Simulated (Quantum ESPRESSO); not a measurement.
# CdSe (F-43m): modes at Γ and the response to a field, part 2 of 2

Which modes does CdSe (F-43m) have at the zone centre?

Quantum ESPRESSO 7.5; DFT LDA, scalar-relativistic, plane waves, GBRV ultrasoft pseudopotentials.

So far. Step 2 (A probe with smearing): A gap of 0.24 eV on this mesh is too small to trust, so smearing is kept; the start stands at -3.3 GPa. Step 5 (Ground state): The cell stands at 0.27 GPa, close enough for stiff modes, while soft ones can move. The relaxed cell has a = 5.997 Å (conventional setting).

### Step 6. Ground state

The smeared run left no partial occupations, so the cell has a gap; with fixed occupations the field response becomes possible.

scf.in

```
&CONTROL
  calculation = 'scf'
  prefix      = 'x'
  outdir      = './tmp'
  pseudo_dir  = './pseudo'
  tprnfor     = .true.
  tstress     = .true.
/
&SYSTEM
  ibrav       = 0
  nat         = 2
  ntyp        = 2
  ecutwfc     = 50.0
  ecutrho     = 400.0
  occupations = 'fixed'
  nbnd        = 11
/
&ELECTRONS
  conv_thr         = 1.0d-12
  mixing_beta      = 0.7
  electron_maxstep = 100
/
ATOMIC_SPECIES
 Cd    112.4140  Cd.upf
 Se     78.9710  Se.upf
CELL_PARAMETERS angstrom
    -2.998348804    0.000000000    2.998348804
     0.000000000    2.998348804    2.998348804
    -2.998348804    2.998348804    0.000000000
ATOMIC_POSITIONS crystal
 Cd     0.000000000   0.000000000   0.000000000
 Se     0.750000000   0.750000000   0.750000000
K_POINTS automatic
 10 10 10 0 0 0
```

On the command line:

```sh
OMP_NUM_THREADS=1 mpirun -n 4 pw.x -nk 4 -in scf.in > scf.out
```

The log of the run:

```text
[banners, grids, parts of the stress and lines that vanish by symmetry left out]
[banner, memory and clock lines left out]
Program PWSCF v.7.5

[...]
kinetic-energy cutoff     =      50.0000  Ry
     charge density cutoff     =     400.0000  Ry
     scf convergence threshold =      1.0E-12
[...]
Exchange-correlation= SLA  PZ   NOGX NOGC
                           (   1   1   0   0   0   0   0)
[...]
24 Sym. Ops. (no inversion) found
[...]
number of k points=    47
[...]
End of self-consistent calculation
[...]
highest occupied, lowest unoccupied level (ev):     5.5460    5.9285
!    total energy              =    -157.78733365 Ry
[...]
convergence has been achieved in  12 iterations
[...]
atom    1 type  1   force =    -0.00000000   -0.00000000   -0.00000000
     atom    2 type  2   force =     0.00000000   -0.00000000    0.00000000
     Total force =     0.000000     Total SCF correction =     0.000000
[...]
total   stress  (Ry/bohr**3)                   (kbar)     P=        2.68
[...]
XML data file, charge density, pseudopotentials, collected wavefunctions
```

Elapsed: 14 s, on 4 MPI ranks of Arm Neoverse V1, shared host; 55 s of CPU time.

Numbers from this step:

```yaml
pressure: 0.268 GPa
```

### Step 7. Linear response at Γ

At q = 0 one unit cell holds all displacements; symmetry groups them into irreducible representations that are solved one by one. The response to a field gives ε∞ and the Born charges, which polar modes need.

ph.in

```
phonons
&INPUTPH
  prefix = 'x'
  outdir = './tmp'
  fildyn = 'g.dyn'
  tr2_ph = 1.0d-18
  epsil  = .true.
/
0.000000000000 0.000000000000 0.000000000000
```

On the command line:

```sh
OMP_NUM_THREADS=1 mpirun -n 4 ph.x -nk 4 -in ph.in > ph.out
```

The log of the run:

```text
[banners, grids, parts of the stress and lines that vanish by symmetry left out]
[banner, memory and clock lines left out]
Program PHONON v.7.5

     ./tmp/x.save/

     IMPORTANT: XC functional enforced from input :
     Exchange-correlation= PZ
                           (   1   1   0   0   0   0   0)
     Any further DFT definition will be discarded
     Please, verify this is what you really want

     G-vector sticks info

     negative rho (up, down):  2.038E-02 0.000E+00
     Reading collected, re-writing distributed wavefunctions in ./tmp/

     Number and degeneracy of irreps per q-point
       N         xq(1)         xq(2)         xq(3)   N irreps
       1   0.000000000   0.000000000   0.000000000       2
        3   3

     Calculation of q =    0.0000000   0.0000000   0.0000000

     phonons

     bravais-lattice index     =            0
     lattice parameter (alat)  =       8.0130  a.u.
     unit-cell volume          =     363.8087 (a.u.)^3
     number of atoms/cell      =            2
     number of atomic types    =            2
     kinetic-energy cut-off    =      50.0000  Ry
     charge density cut-off    =     400.0000  Ry
     convergence threshold     =      1.0E-18
     beta                      =       0.7000
     number of iterations used =            4
     Exchange-correlation= PZ
                           (   1   1   0   0   0   0   0)

     celldm(1)=    8.01302  celldm(2)=    0.00000  celldm(3)=    0.00000
     celldm(4)=    0.00000  celldm(5)=    0.00000  celldm(6)=    0.00000

     crystal axes: (cart. coord. in units of alat)
               a(1) = ( -0.7071  0.0000  0.7071 )
               a(2) = (  0.0000  0.7071  0.7071 )
               a(3) = ( -0.7071  0.7071  0.0000 )

     reciprocal axes: (cart. coord. in units 2 pi/alat)
               b(1) = ( -0.7071 -0.7071  0.7071 )
               b(2) = (  0.7071  0.7071  0.7071 )
               b(3) = ( -0.7071  0.7071 -0.7071 )

     Atoms inside the unit cell:

     Cartesian axes

     site n.  atom      mass           positions (alat units)
        1  Cd    112.4140   tau(    1) = (    0.00000    0.00000    0.00000  )
        2  Se     78.9710   tau(    2) = (   -1.06066    1.06066    1.06066  )

     Computing dynamical matrix for
                    q = (   0.0000000   0.0000000   0.0000000 )

     25 Sym.Ops. (with q -> -q+G )

     G cutoff =  650.5674  (  49229 G-vectors)     FFT grid: ( 54, 54, 54)
     G cutoff =  325.2837  (  17261 G-vectors)  smooth grid: ( 40, 40, 40)
     number of k points=    47
                       cart. coord. in units 2pi/alat
        k(    1) = (   0.0000000   0.0000000   0.0000000), wk =   0.0020000
        k(    2) = (  -0.0707107   0.0707107  -0.0707107), wk =   0.0160000
        k(    3) = (  -0.1414214   0.1414214  -0.1414214), wk =   0.0160000
        [... further k-points left out ...]

     PseudoPot. # 1 for Cd read from file:
     ./pseudo/Cd.upf
     Pseudo is Ultrasoft + core correction, Zval = 12.0
     Using radial grid of  889 points,  6 beta functions with:
                l(1) =   0
                l(2) =   0
                l(3) =   1
                l(4) =   1
                l(5) =   2
                l(6) =   2
     Q(r) pseudized with  6 coefficients,  rinner =    1.000   1.000   1.000
                                                       1.000   1.000

     PseudoPot. # 2 for Se read from file:
     ./pseudo/Se.upf
     Pseudo is Ultrasoft + core correction, Zval =  6.0
     Using radial grid of  877 points,  6 beta functions with:
                l(1) =   0
                l(2) =   0
                l(3) =   1
                l(4) =   1
                l(5) =   2
                l(6) =   2
     Q(r) pseudized with  8 coefficients,  rinner =    1.300   1.300   1.300
                                                       1.300   1.300

     Mode symmetry, T_d (-43m)  point group:

     Electric field:
     Dielectric constant
     Born effective charges as d Force / d E

     Atomic displacements:
     There are    2 irreducible representations

     Representation     1      3 modes -  To be done

     Representation     2      3 modes -  To be done

     Alpha used in Ewald sum =   2.8000

     negative rho (up, down):  2.038E-02 0.000E+00

     Electric Fields Calculation

      iter #   1   av.it.:   7.2
      thresh= 1.000E-02 alpha_mix =  0.700 |ddv_scf|^2 =  7.303E-08

      iter #   2   av.it.:  16.6
      thresh= 2.702E-05 alpha_mix =  0.700 |ddv_scf|^2 =  4.075E-09

      iter #   3   av.it.:  16.5
      thresh= 6.383E-06 alpha_mix =  0.700 |ddv_scf|^2 =  7.173E-11

      iter #   4   av.it.:  16.6
      thresh= 8.469E-07 alpha_mix =  0.700 |ddv_scf|^2 =  1.495E-12

      iter #   5   av.it.:  16.8
      thresh= 1.223E-07 alpha_mix =  0.700 |ddv_scf|^2 =  6.482E-14

      iter #   6   av.it.:  16.6
      thresh= 2.546E-08 alpha_mix =  0.700 |ddv_scf|^2 =  1.859E-15

      iter #   7   av.it.:  17.1
      thresh= 4.312E-09 alpha_mix =  0.700 |ddv_scf|^2 =  3.228E-17

      iter #   8   av.it.:  17.8
      thresh= 5.682E-10 alpha_mix =  0.700 |ddv_scf|^2 =  1.847E-19

     End of electric fields calculation

          Dielectric constant in cartesian axis

          (      18.153873951      -0.000000000      -0.000000000 )
          (      -0.000000000      18.153873951       0.000000000 )
          (      -0.000000000       0.000000000      18.153873951 )

          Effective charges (d Force / dE) in cartesian axis without acoustic sum rule applied (asr)

           atom    1  Cd    Mean Z*:        2.31444
      Ex  (        2.31444        0.00000        0.00000 )
      Ey  (       -0.00000        2.31444       -0.00000 )
      Ez  (        0.00000        0.00000        2.31444 )
           atom    2  Se    Mean Z*:       -2.35668
      Ex  (       -2.35668        0.00000        0.00000 )
      Ey  (        0.00000       -2.35668       -0.00000 )
      Ez  (        0.00000       -0.00000       -2.35668 )

          Effective charges Sum: Mean:       -0.04224
             -0.04224        0.00000        0.00000
              0.00000       -0.04224       -0.00000
              0.00000       -0.00000       -0.04224

          Effective charges (d Force / dE) in cartesian axis with asr applied:
           atom    1  Cd    Mean Z*:        2.33556
      E*x (        2.33556        0.00000        0.00000 )
      E*y (       -0.00000        2.33556        0.00000 )
      E*z (       -0.00000        0.00000        2.33556 )
           atom    2  Se    Mean Z*:       -2.33556
      E*x (       -2.33556       -0.00000       -0.00000 )
      E*y (        0.00000       -2.33556       -0.00000 )
      E*z (        0.00000       -0.00000       -2.33556 )

     Representation #   1 modes #   1   2   3

     Self-consistent Calculation

      iter #   1   av.it.:   5.5
      thresh= 1.000E-02 alpha_mix =  0.700 |ddv_scf|^2 =  3.640E-08

      iter #   2   av.it.:  17.5
      thresh= 1.908E-05 alpha_mix =  0.700 |ddv_scf|^2 =  2.399E-09

      iter #   3   av.it.:  17.9
      thresh= 4.898E-06 alpha_mix =  0.700 |ddv_scf|^2 =  1.528E-10

      iter #   4   av.it.:  17.4
      thresh= 1.236E-06 alpha_mix =  0.700 |ddv_scf|^2 =  2.988E-12

      iter #   5   av.it.:  17.9
      thresh= 1.728E-07 alpha_mix =  0.700 |ddv_scf|^2 =  1.186E-13

      iter #   6   av.it.:  17.9
      thresh= 3.443E-08 alpha_mix =  0.700 |ddv_scf|^2 =  4.591E-16

[...]
End of self-consistent calculation

     Convergence has been achieved

     Representation #   2 modes #   4   5   6

     Self-consistent Calculation

[...]
iter #   2   av.it.:  16.1
      thresh= 8.421E-05 alpha_mix =  0.700 |ddv_scf|^2 =  1.151E-07

      iter #   3   av.it.:  15.9
      thresh= 3.393E-05 alpha_mix =  0.700 |ddv_scf|^2 =  5.267E-11

      iter #   4   av.it.:  18.4
      thresh= 7.257E-07 alpha_mix =  0.700 |ddv_scf|^2 =  3.553E-12

      iter #   5   av.it.:  17.5
      thresh= 1.885E-07 alpha_mix =  0.700 |ddv_scf|^2 =  6.684E-14

      iter #   6   av.it.:  17.4
      thresh= 2.585E-08 alpha_mix =  0.700 |ddv_scf|^2 =  2.015E-16

      iter #   7   av.it.:  17.3
      thresh= 1.419E-09 alpha_mix =  0.700 |ddv_scf|^2 =  7.584E-18

      iter #   8   av.it.:  17.7
      thresh= 2.754E-10 alpha_mix =  0.700 |ddv_scf|^2 =  8.275E-20

     End of self-consistent calculation

     Convergence has been achieved

     Number of q in the star =    1
     List of q in the star:
          1   0.000000000   0.000000000   0.000000000

          Dielectric constant in cartesian axis

          (      18.153873951      -0.000000000      -0.000000000 )
          (      -0.000000000      18.153873951       0.000000000 )
          (      -0.000000000       0.000000000      18.153873951 )

          Effective charges (d Force / dE) in cartesian axis without acoustic sum rule applied (asr)

           atom    1  Cd    Mean Z*:        2.31444
      Ex  (        2.31444        0.00000        0.00000 )
      Ey  (       -0.00000        2.31444       -0.00000 )
      Ez  (        0.00000        0.00000        2.31444 )
           atom    2  Se    Mean Z*:       -2.35668
      Ex  (       -2.35668        0.00000        0.00000 )
      Ey  (        0.00000       -2.35668       -0.00000 )
      Ez  (        0.00000       -0.00000       -2.35668 )

          Effective charges Sum: Mean:       -0.04224
             -0.04224        0.00000        0.00000
              0.00000       -0.04224       -0.00000
              0.00000       -0.00000       -0.04224

          Effective charges (d Force / dE) in cartesian axis with asr applied:
           atom    1  Cd    Mean Z*:        2.33556
      E*x (        2.33556        0.00000        0.00000 )
      E*y (       -0.00000        2.33556        0.00000 )
      E*z (       -0.00000        0.00000        2.33556 )
           atom    2  Se    Mean Z*:       -2.33556
      E*x (       -2.33556       -0.00000       -0.00000 )
      E*y (        0.00000       -2.33556       -0.00000 )
      E*z (        0.00000       -0.00000       -2.33556 )

     Diagonalizing the dynamical matrix

     q = (    0.000000000   0.000000000   0.000000000 )

 **************************************************************************
     freq (    1) =      -0.195225 [THz] =      -6.512017 [cm-1]
     freq (    2) =      -0.195225 [THz] =      -6.512017 [cm-1]
     freq (    3) =      -0.195225 [THz] =      -6.512017 [cm-1]
     freq (    4) =       5.344229 [THz] =     178.264294 [cm-1]
     freq (    5) =       5.344229 [THz] =     178.264294 [cm-1]
     freq (    6) =       5.344229 [THz] =     178.264294 [cm-1]
 **************************************************************************

     Mode symmetry, T_d (-43m)  point group:

     freq (   1-   3) =         -6.5  [cm-1]   --> T_2  G_15 P_4   I+R
     freq (   4-   6) =        178.3  [cm-1]   --> T_2  G_15 P_4   I+R
```

The job ended after 3.6 min (4 MPI ranks).

Numbers from this step:

| Property | Result |
| --- | --- |
| miss of the charge sum rule | 0.04224 e |
| largest acoustic frequency at the zone centre before the sum rule | -6.51 cm⁻¹ |
| highest optical zone-centre mode (no LO-TO term) | 178.3 cm⁻¹ |
| lowest optical zone-centre mode | 178.3 cm⁻¹ |
| mean high-frequency dielectric constant | 18.15 |
| largest Born charge in size (third of the trace) | 2.357 e |

Born charge (rows field, columns displacement), before the sum rule (e), principal values of the symmetric part by kind of site:

```tsv
atom	atoms with these values	low	middle	high	mean
Cd1	1	2.31	2.31	2.31	2.31
Se2	1	-2.36	-2.36	-2.36	-2.36
```

In full for Se2:

```
-2.36  0.00  0.00
 0.00 -2.36  0.00
 0.00  0.00 -2.36
```

High-frequency dielectric tensor:

```
18.15  0.00  0.00
 0.00 18.15  0.00
 0.00  0.00 18.15
```

The acoustic modes at Γ come out as far as 6.5 cm⁻¹ from zero, where they should vanish, a small numerical error; the Born charges miss their sum rule by 0.042 e, which is fair.

### Step 8. Modes with the sum rule

A rigid shift of the crystal must cost nothing, but grids and finite bases break this; the acoustic sum rule is imposed before the matrix is diagonalised again. With Born charges the intensities follow, and the static dielectric tensor.

dynmat.in

```
&INPUT
  fildyn = 'g.dyn'
  asr    = 'simple'
  fileig = 'dynmat.eig'
  lperm  = .true.
/
```

On the command line:

```sh
dynmat.x -in dynmat.in > dynmat.out
```

The log of the run:

```text
[banner, memory and clock lines left out]
Program DYNMAT v.7.5

     Reading Dynamical Matrix from file g.dyn
     ...Force constants read
     ...epsilon and Z* read
     A direction for q was not specified:TO-LO splitting will be absent

     Polarizability (A^3 units)
     multiply by 0.148855 for Clausius-Mossotti correction
        73.591696   -0.000000   -0.000000
        -0.000000   73.591696    0.000000
        -0.000000    0.000000   73.591696

     IR activities are in (D/A)^2/amu units

# mode   [cm-1]    [THz]      IR
    1     -0.00   -0.0000    0.0000
    2      0.00    0.0000    0.0000
    3      0.00    0.0000    0.0000
    4    178.37    5.3474    2.7131
    5    178.37    5.3474    2.7131
    6    178.37    5.3474    2.7131

Electronic dielectric permittivity tensor (relative, adimensional)
        18.153874   -0.000000   -0.000000
        -0.000000   18.153874    0.000000
        -0.000000    0.000000   18.153874

 ... with zone-center polar mode contributions
        21.527599   -0.000000    0.000000
        -0.000000   21.527599   -0.000000
         0.000000   -0.000000   21.527599
```

Wall time 0.45 s (1 thread).

This step gave:

- highest optical zone-centre mode (no LO-TO term): 178.4 cm⁻¹
- lowest optical zone-centre mode: 178.4 cm⁻¹
- mean static dielectric constant: 21.53

Unit eigenvectors of the mass-weighted matrix after the sum rule; no LO-TO term. Modes at Γ, with each element's share of the kinetic energy:

```tsv
mode	frequency (cm⁻¹)	symmetry	Cd %	Se %
1	0.0	acoustic	59	41
2	0.0	acoustic	59	41
3	0.0	acoustic	59	41
4	178.4	T2	41	59
5	178.4	T2	41	59
6	178.4	T2	41	59
```

Displacements in mode 5 (178.4 cm⁻¹), the largest set to 1:
```
Cd1  0.00  0.00 -0.70
Se2  0.00  0.00  1.00
```

Degenerate modes summed, no LO-TO term. Infrared lines, with heights relative to the strongest:

```tsv
position (cm⁻¹)	lines merged	label	IR intensity, relative
178	3	T2	100
```

Static dielectric tensor (ions relaxed, fixed cell):

```
21.53  0.00  0.00
 0.00 21.53  0.00
 0.00  0.00 21.53
```

The rule moves no optical mode by more than 0.2 cm⁻¹.

### Step 9. Modes along a direction of q (1 0 0)

A longitudinal polar mode sets up a macroscopic field that stiffens it; the term hangs on the direction from which q goes to zero.

dynmat.in

```
&INPUT
  fildyn = 'g.dyn'
  asr    = 'simple'
  fileig = 'dynmat.eig'
  q(1)   = 1.0
  q(2)   = 0.0
  q(3)   = 0.0
/
```

On the command line:

```sh
dynmat.x -in dynmat.in > dynmat.out
```

The log of the run:

```text
[banner, memory and clock lines left out]
Program DYNMAT v.7.5

     Reading Dynamical Matrix from file g.dyn
     ...Force constants read
     ...epsilon and Z* read

     Polarizability (A^3 units)
     multiply by 0.148855 for Clausius-Mossotti correction
        73.591696   -0.000000   -0.000000
        -0.000000   73.591696    0.000000
        -0.000000    0.000000   73.591696

     IR activities are in (D/A)^2/amu units

# mode   [cm-1]    [THz]      IR
    1      0.00    0.0000    0.0000
    2      0.00    0.0000    0.0000
    3      0.00    0.0000    0.0000
    4    178.37    5.3474    2.7131
    5    178.37    5.3474    2.7131
    6    194.24    5.8231    2.7131
```

Run time: 0.45 s. Hardware: 1 thread.

Numbers from this step:

| Quantity | Value |
| --- | --- |
| highest mode moved by the LO-TO term | 194.2 cm⁻¹ |

Zone-centre frequencies as printed; negative means imaginary. Modes:

```tsv
mode	frequency (cm⁻¹)
1	0
2	0
3	0
4	178.4
5	178.4
6	194.2
```

The field moves one mode, from 178 to 194 cm⁻¹; the others stay.

### Step 10. Summary of results

| Item | Value |
| --- | --- |
| space group after relaxation | F-43m |
| volume per atom | 27.0 Å³ |
| gap on the k-mesh | 0.382 eV |
| highest optical zone-centre mode (no LO-TO term) | 178.4 cm⁻¹ |
| highest mode moved by the LO-TO term (probably not converged in the k mesh) | 194.2 cm⁻¹ |
| mean high-frequency dielectric constant (probably not converged in the k mesh) | 18.2 |
| largest Born charge in size (third of the trace) (probably not converged in the k mesh) | 2.36 e |
| mean static dielectric constant (probably not converged in the k mesh) | 21.5 |
| imaginary optical modes at the zone centre (no q mesh in this session) | none |

**Reading.** At the LDA level the optical modes of CdSe (F-43m) at the zone centre (no LO-TO term) lie at 178 cm⁻¹. Along the directions run, the highest mode that the macroscopic field moves lies at 194 cm⁻¹. Lattice motion raises the mean dielectric constant from 18.15 to 21.53. ε∞, the Born charges and what follows from them are probably not converged in the k mesh. The Lyddane-Sachs-Teller relation holds: (ωLO/ωTO)² is 1.19 and ε₀/ε∞ is 1.19. These are harmonic frequencies at zero temperature: anharmonic shifts and linewidths and thermal expansion are left out. The structure comes from a database and need not be the phase that is stable at ambient conditions.

[Host names and launcher messages were left out of these logs when they were recorded.]

[Logs are printed without paths, hosts, clocks, repeated set-up lines and the standing remarks that a program may print on its own settings, such as how far it seeks lower states.]

[Hosts, paths, dates, database ids (printed as entryN), source tags and the programs' standing remarks are cut or masked in the printed files.]
